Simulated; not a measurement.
# Charge state +1 of Br_i (12-fold void) in K2PtBr4 (P4/mmm), part 2 of 2

Wanted: the geometry of Br_i (12-fold void) at charge +1 in K2PtBr4 (P4/mmm), and the states that it brings. We take a cell of 28 host atoms with 1 Br put in.

Plane-wave PAW DFT, PBEsol; relaxation and single points of a defect supercell at fixed charge in a uniform background.

So far: The structure; Geometry, PBEsol.

**3. Single point on the relaxed structure**

Level of this step: plane-wave PAW DFT, PBEsol; single point of a charged defect supercell on the structure relaxed with PBEsol.

Defect states can disperse in a cell of this size, so the energy is taken again at a 2×2×2 shifted mesh, on the relaxed structure. This run also reports how far each state near the gap is spread.

The sampling is now a 2×2×2 shifted mesh.

Contents of qp1.point/input.yaml:

```yaml
crystal:
  checkpoint: "../qp1.relax_smeared.run"
  host: checkpoint
total_charge: 1
basis:
  ecutwfc: 420
  xc_grid: 2
hamiltonian:
  xc: pbesol
kpoints:
  mp_grid: { grid: [2, 2, 2], shift: [0.5, 0.5, 0.5] }
scf:
  occupations: { method: fermi_dirac, width: 0.01 }
  max_iter: 60
output:
  forces: true
  eigenvalues: true
  charged_corrections:
    epsilon: [3.38, 3.38, 2.68]
    static_epsilon: [6.48, 6.48, 4.79]
    defect_position: [0.5, 0.0, 0.25]
  eigenstates: { localisation: true }
  populations: true
  band_densities: [{ bands: [v1, v1] }, { bands: [c1, c1] }]
  write_density: true
  write_potential: true
  volumetric_format: npy
checkpoint:
  read: "../qp1.relax_smeared.run"
  write: "../qp1.point.run"
  compress: false
  write_wavefunctions: false
  write_every: 100000
```

On the command line:

```console
dft run input.yaml --threads 2 --pin off --max-ram 3768MiB --backend cpu --events-out ev --progress --plain --runs-dir out
```

Numbers of over 12 decimals in the logs are rounded to 6 here.

Output:

```text
[...]
crystal.checkpoint: the structure is that of <dir>, a `relax` run, at its step 6: its result, under pbesol at a charge of 1 e; 29 atoms read, 0 with a starting moment; crystal.structure_sha256 for this input is
[...]
Crystal: 29 atoms, lattice volume = 927.090 Å³
Basis set: ecut = 420 eV, 18161 PW (Γ), exchange–correlation on 144×144×120 points (8 copies of the dense FFT grid, shifted against one another)
Bands: 160, of which v1, the nominal top of the filled ones, is band 131 counted from 1 (130 counted from 0)
Symmetry: 1 space group operations
[...]
k-points: 4 of 8 (time reversal used)
[...]
Stability of the state it starts from, as read at its close in the unpolarized treatment: not read negative (Ritz values of 1 − χ₀K, real part plus size of imaginary part, from 1.2 to 1.3, by its mixing steps under no symmetry)
[...]
iter 1 solved again at ethr=4.99e-6 eV; its pass at ethr=3.10e-3 eV (dr2=1.31e-2 eV) is discarded
[...]
SCF iter  13: F=-108217.521096 eV  HF=-108217.521096 eV  |F-HF|=2.27e-8  |Δ(HF+E_count)|=   2.85e-9  Δρ=1.28e-6  dr2=2.86e-8  ethr=3.82e-11  ⟨swp⟩=16.5  Hψ=5296  notcnv=0
SCF 1 converged in 13 iterations: F = -108217.521096 eV  dr2 = 2.86e-8
[...]
WARN: The input density's exchange-correlation potential varies sharply where the density is thin. Do not read a vacuum level from v_tot or v_xc, or from such a field of the output density. [...]
SCF converged after 13 iterations
Free energy (F): -108217.521096 eV
[...]
Internal energy: -108217.507857 eV  (E = F + TS)
E sigma→0 (E₀):  -108217.514476 eV
Entropy (-TS):   -0.013239 eV (-0.457 meV/atom)
Fermi energy:    3.306353 eV
[...]
--- Forces (eV/Å), atoms counted from 1 ---
  atom   1  K      0.00236886    -0.00035300     0.00123671
  atom   2  K     -0.00249771     0.00014413    -0.00198638
  atom   3  K      0.00023250     0.00288669    -0.00501136
  atom   4  K     -0.00009511    -0.00351182     0.00541843
  [... 3 atoms left out ...]
  atom   8  Br    -0.01278574    -0.00142323     0.00434225
  atom   9  Br    -0.00058451    -0.00700001     0.00229520
  [... 2 atoms left out ...]
  atom  12  Br    -0.00016175    -0.00734150     0.00101745
  [... 9 atoms left out ...]
  atom  22  Br     0.00076725     0.00666171    -0.00003816
  [... 5 atoms left out ...]
  atom  28  Br    -0.00071300     0.00709157     0.00189308
  atom  29  Br     0.00079338    -0.00063072    -0.00118766
  max |Σ_I F_I| component: 4.39e-6 eV/Å
[...]
F Makov-Payne    = n/a  (the rows are of the electrons' constant alone; dft place-levels tells what screens the charge)
[...]
--- Band table (eV) ---
[...]
[... further k-points left out ...]
--- Löwdin populations: 29 sites ---
  site symbol       q [e]
     0      K      8.3156
     1      K      8.3156
     2      K      8.3151
     3      K      8.3151
  [... 3 atoms left out ...]
     7     Br      7.2480
     8     Br      7.2276
  [... 2 atoms left out ...]
    11     Br      7.2273
  [... 9 atoms left out ...]
    21     Br      7.2281
  [... 5 atoms left out ...]
    27     Br      7.2266
    28     Br      7.4090
  spilling = 0.004205 (of n_electrons = 262.000000)
--- Band densities, each state counted as filled ---
  window                                       electrons  max residual (eV)  cut levels
  bands: [v1, v1]                               2.000000             7.1e-9           0
  bands: [c1, c1]                               2.000000             4.9e-8           0
```

Elapsed: 1.8 min, on 2 threads of Arm Neoverse V1, shared host; peak memory 1.8 GiB; 3.5 min of CPU time.

Under PBEsol at a 2×2×2 shifted mesh the largest force component on this structure is 0.02 eV/Å.

States next to the filling edge at the first k-point, on the run's own zero (eigenstates.tsv). The participation number counts the atoms that a state is spread over, of 29; bands count from 0.

```csv
spin,band,energy (eV),occupation,participation,largest share on,share
both,125,3.002,2.00,13.1,Pt6,0.13
both,126,3.037,2.00,11.6,Pt5,0.13
both,127,3.085,2.00,7.7,Br29,0.29
both,128,3.185,2.00,11.1,Pt6,0.13
both,129,3.265,1.97,11.5,Pt5,0.12
both,130,3.320,0.40,12.3,Br29,0.14
both,131,3.337,0.09,10.7,Br29,0.19
both,132,5.267,0.00,16.2,Pt6,0.10
both,133,5.402,0.00,16.2,Pt20,0.10
both,134,5.783,0.00,15.8,Pt5,0.10
both,135,5.830,0.00,15.8,Pt19,0.10
```

Löwdin populations of the atoms near the centre, and their excess over far atoms of the same element, which can also hold differences between inequivalent host sites (the log counts sites from 0):

```
atom  distance from the centre (Å)  electrons  excess
Br29                          0.01      7.409   0.092
  K2                          3.48      8.316   0.000
  K3                          3.48      8.315  -0.001
  K4                          3.48      8.315  -0.001
  K1                          3.48      8.316   0.000
Br12                          3.53      7.227  -0.090
Br28                          3.53      7.227  -0.091
Br22                          3.53      7.228  -0.089
```

Electrostatic potential energy in the ac plane at fractional y = 0.000, through the centre, with atoms of Pt and Br within 0.45 Å of it. With pseudopotentials it is smooth inside the atoms' cores, unlike the true potential.

Ten even steps from '_' (-73 eV) to '@' (9 eV), each cell a mean:
```
____==%%%%::____..**@@@@@@@@@@@@@@@@@@@@**..____--##%%==__
::==##%%%%++::..==%%@@@@@@@@@@@@@@@@@@@@##--....++%%%%##--
##%%@@@@@@%%####%%@@@@@@@@@@@@@@@@@@@@@@@@##****%%@@@@@@%%
@@@@@@@@@@@@@@@@@@@@@@@@@@@@@@@@@@@@@@@@@@@@@@@@@@@@@@@@@@
@@@@@@@@@@@@@@@@@@@@@@@@@@@@@@@@@@@@@@@@@@@@@@@@@@@@@@@@@@
@@@@@@@@@@@@@@@@@@@@@@@@@@@@@@@@@@@@@@@@@@@@@@@@@@@@@@@@@@
@@@@@@@@@@@@@@@@@@@@@@@@@@@@@@@@@@@@@@@@@@@@@@@@@@@@@@@@@@
@@@@@@@@@@@@@@@@@@@@@@@@@@@@@@@@@@@@@@@@@@@@@@@@@@@@@@@@@@
%%@@@@@@@@%%%%%%@@@@@@@@@@@@@@@@@@@@@@@@@@%%%%@@@@@@@@@@%%
++##%%@@%%++--==##@@@@@@@@@@@@@@@@@@@@@@##++==++%%@@%%##++
__--##%%**..____--%%@@@@@@@@@@@@@@@@@@%%==____..**%%##--..
__..++%%**______::%%@@@@@@@@@@@@@@@@@@%%--______++%%**..__
__::**%%##--....++%%@@@@@@@@@@@@@@@@@@%%++..__::##%%##::__
==**%%@@@@##**##%%@@@@@@@@@@@@@@@@@@@@@@%%**++##%%@@%%**==
%%%%@@@@@@@@@@@@@@@@@@@@@@@@@@@@@@@@@@@@@@@@@@@@@@@@@@@@%%
@@@@@@@@@@@@@@@@@@@@@@@@@@##****%%@@@@@@@@@@@@@@@@@@@@@@@@
@@@@@@@@@@@@@@@@@@@@@@@@##--....++%%@@@@@@@@@@@@@@@@@@@@@@
@@@@@@@@@@@@@@@@@@@@@@@@**..____--%%@@@@@@@@@@@@@@@@@@@@@@
@@@@@@@@@@@@@@@@@@@@@@@@**::____==%%@@@@@@@@@@@@@@@@@@@@@@
@@@@@@@@@@@@@@@@@@@@@@@@%%++--==##@@@@@@@@@@@@@@@@@@@@@@@@
@@@@@@@@@@@@@@@@@@@@@@@@@@@@%%%%@@@@@@@@@@@@@@@@@@@@@@@@@@
**##%%@@@@@@%%##%%@@@@@@@@@@@@@@@@@@@@@@@@%%%%%%@@@@@@%%##
..::**%%%%**--::==%%@@@@@@@@@@@@@@@@@@@@%%++----##%%%%**::
____--##%%--____..**@@@@@@@@@@@@@@@@@@@@**..____--%%##--__
```
Columns run along a (10.3 Å; values clipped at the 3rd and 97th percentile), rows up along c (8.7 Å). Atoms in or near the plane, at fractional coordinates: Pt at (0.01, 0.00), Br at (0.78, 0.98), Br at (0.24, 0.98), Pt at (0.99, 0.50), Br at (0.76, 0.51), Br at (0.22, 0.52), Br at (0.50, 0.25).

Valence density in the ac plane at fractional y = 0.000, through the centre, with atoms of Pt and Br within 0.45 Å of it. It is the smooth field of the valence electrons, not physical close to the nuclei.

Ten steps, logarithmic in the rise over the least value, from '_' (0 e/Å³) to '@' (11 e/Å³), each cell a mean:
```
@@@@**====++----====::..____________..::====::--++====**@@
%%##++----==++++++==::________________::==++======----++##
++==--::::--======::..________________..--======--::::--==
::::......::::::::..____________________..::::::::......::
..__________......________________________......__________
__________________________________________________________
__________________________________________________________
......__....::::..______________________..........__......
--::::..::--==----..__________________..::------::..::::--
**++------==++++==::..______________..::====++==------++**
@@##++--====--====--..______________..--==========--==##@@
@@%%++======::--==--..______________..--==--::==++==++%%@@
@@%%++--==++==++==--..______________..--======++==--++##@@
##**--::--======--::..____........__..::--======--::--++##
==--::....::::::::..__....::--::::......::----::::..::--==
::....____........__....--======--::..............__....::
____________________..::==++======--..____________________
____________________..--====::--++==::____________________
____________________..::==++--==++--::____________________
....________________..::--==++++==--..__________________..
--::::......::::::......::--------....__....::::......::::
**++--::::--====--::........::......__..::--==----::::--++
@@%%++----==++++==--::..______________::--==++++==----++%%
@@@@##====++==--====::..____________..::====--==++====##@@
```
Columns run along a (10.3 Å), rows up along c (8.7 Å). Atoms in or near the plane, at fractional coordinates: Pt at (0.01, 0.00), Br at (0.78, 0.98), Br at (0.24, 0.98), Pt at (0.99, 0.50), Br at (0.76, 0.51), Br at (0.22, 0.52), Br at (0.50, 0.25).

From the caveats of place-levels on the PBEsol run of this state at a 2×2×2 shifted mesh, each cut to its opening words:

- charge +1: how wide its charge is, is not read beside other atoms or cores, and a band state would take no correction
- charge +1: a band-filling correction moves a carrier to the host's band edge, which changes its energy by -0.343 eV
- charge +1: its alignment with the host at atomic sites is doubtful: the cell is too small to show whether the defect's potential has decayed: take a larger one

**4. What came out**

```
charge                                                                 : +1
total moment                                                           : none, the run has no spin polarisation
energy gained in the first finished relaxation of this state as set up : 0.23 eV, from the start as set up
largest displacement from the places given at the start                : 0.22 Å
neighbours of Br29                                                     : K 3.47, K 3.48, K 3.48, K 3.48, Br 3.53, Br 3.53, Br 3.54, Br 3.54 Å
states at the filling edge                                             : filled in part
```

**Reading.** At charge +1 the cell relaxes by 0.23 eV from its start (a figure that depends in part on that start) in its first finished relaxation; after the last one (PBEsol) atoms stand up to 0.22 Å from the places given at the start. place-levels (PBEsol) holds charge +1 at 0 μB, and puts (+1/0) at 0.00 eV (with band filling) above the valence top, with a gap of 1.43 eV. The energy fell by 0.227 eV from the randomly displaced start; against the sites as typed, Br14 ends farthest off, by 0.22 Å, once the mean shift is taken out. Under PBEsol at a 2×2×2 shifted mesh, some levels at the filling edge are filled in part, under a smearing of 0.01 eV. Under PBEsol at a 2×2×2 shifted mesh, the place-levels run that reads this state adds a band-filling term of -0.34 eV, which it does where it finds carriers beyond a band edge of the host. Fixed occupations did not converge here, and a width of 0.01 eV did. Keep in mind: the images are only 8.7 Å apart; PBEsol makes the gap too small and tends to spread out bound carriers; spin–orbit coupling, which can matter with heavy atoms, is left out.

[Logs are printed without paths, hosts, clocks, repeated set-up lines and the standing remarks that a program may print on its own settings, such as how far it seeks lower states.]

[Hosts, paths, dates, database ids (printed as entryN), source tags and the programs' standing remarks are cut or masked in the printed files.]

[A defect's name tells the site on which it was built; relaxed atoms can leave that site.]

[For some hosts the program warned that the k-mesh of the response run may be too coarse for force constants and the static dielectric constant; such warnings are not shown here.]
